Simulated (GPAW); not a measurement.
LiHF2 (R-3m), treated twice.

It takes space group R-3m (No. 166, trigonal). Conventional cell: a = 2.934 Å, b = 2.934 Å, c = 13.100 Å, α = 90.00°, β = 90.00°, γ = 120.00°. Nearest to Li lie 6 F at 1.99 Å. H has 2 F at 1.14 Å nearest. Nearest to F lie 1 H at 1.14 Å and 3 Li at 1.99 Å. Farther neighbours and most contacts between anions are not listed.

```
Li H F
1.0
     1.46698    0.84696    4.36669
    -1.46698    0.84696    4.36669
     0.00000   -1.69393    4.36669
Li H F
1 1 2
Direct
  0.00000 0.00000 0.00000
  0.50000 0.50000 0.50000
  0.41330 0.41330 0.41330
  0.58670 0.58670 0.58670
```

The cell and positions are those that the Materials Project relaxed with its own functionals (PBE, PBE+U or r2SCAN), kept fixed.

The first (GPAW, G0W0 on LDA, PAW, 6×6×6 mesh, 38 bands, screening to 65 eV, Godby-Needs plasmon pole) moved the gap on the mesh from 8.06 eV to 12.74 eV.

What gap does the second give (GPAW, G0W0 with rALDA vertex on LDA, PAW, 6×6×6 mesh, 18 bands, screening to 39 eV, Godby-Needs plasmon pole)?

14.05 eV, that is +1.31 eV from the first. 

These stock PAW sets were not made for GW.

In the G0W0 with rALDA vertex run levels were corrected at 2 k points alone, so a gap called «on the mesh» is the least over those, and an edge elsewhere would be missed.

Measured cost of this study's runs, whether or not they are used above (GPAW, LDA, LiHF2, 4 atoms, k-mesh 6×6×6, cutoff 600 eV), all on 4 MPI ranks of Arm Neoverse V1, shared host:

| run | bands | screening cutoff | frequencies | wall time |
| --- | --- | --- | --- | --- |
| states at fixed density | 48 | – | – | 24 s |
| GW | 38 | 65 eV | plasmon pole | 3.5 min |
| GW | 18 | 39 eV | plasmon pole | 76 s |

Each time is that of one step. Some steps read the files of earlier runs, which need not all be listed here.

[Paths, hosts, dates, memory and timing lines, banners, echoed tables and standing remarks are left out of the program output.]

[Logs are printed without paths, hosts, clocks, repeated set-up lines and the standing remarks that a program may print on its own settings, such as how far it seeks lower states.]

[Runs of the session that timed out or met a known fault of the program may be left out.]

[Hosts, paths, dates, database ids (printed as entryN), source tags and the programs' standing remarks are cut or masked in the printed files.]
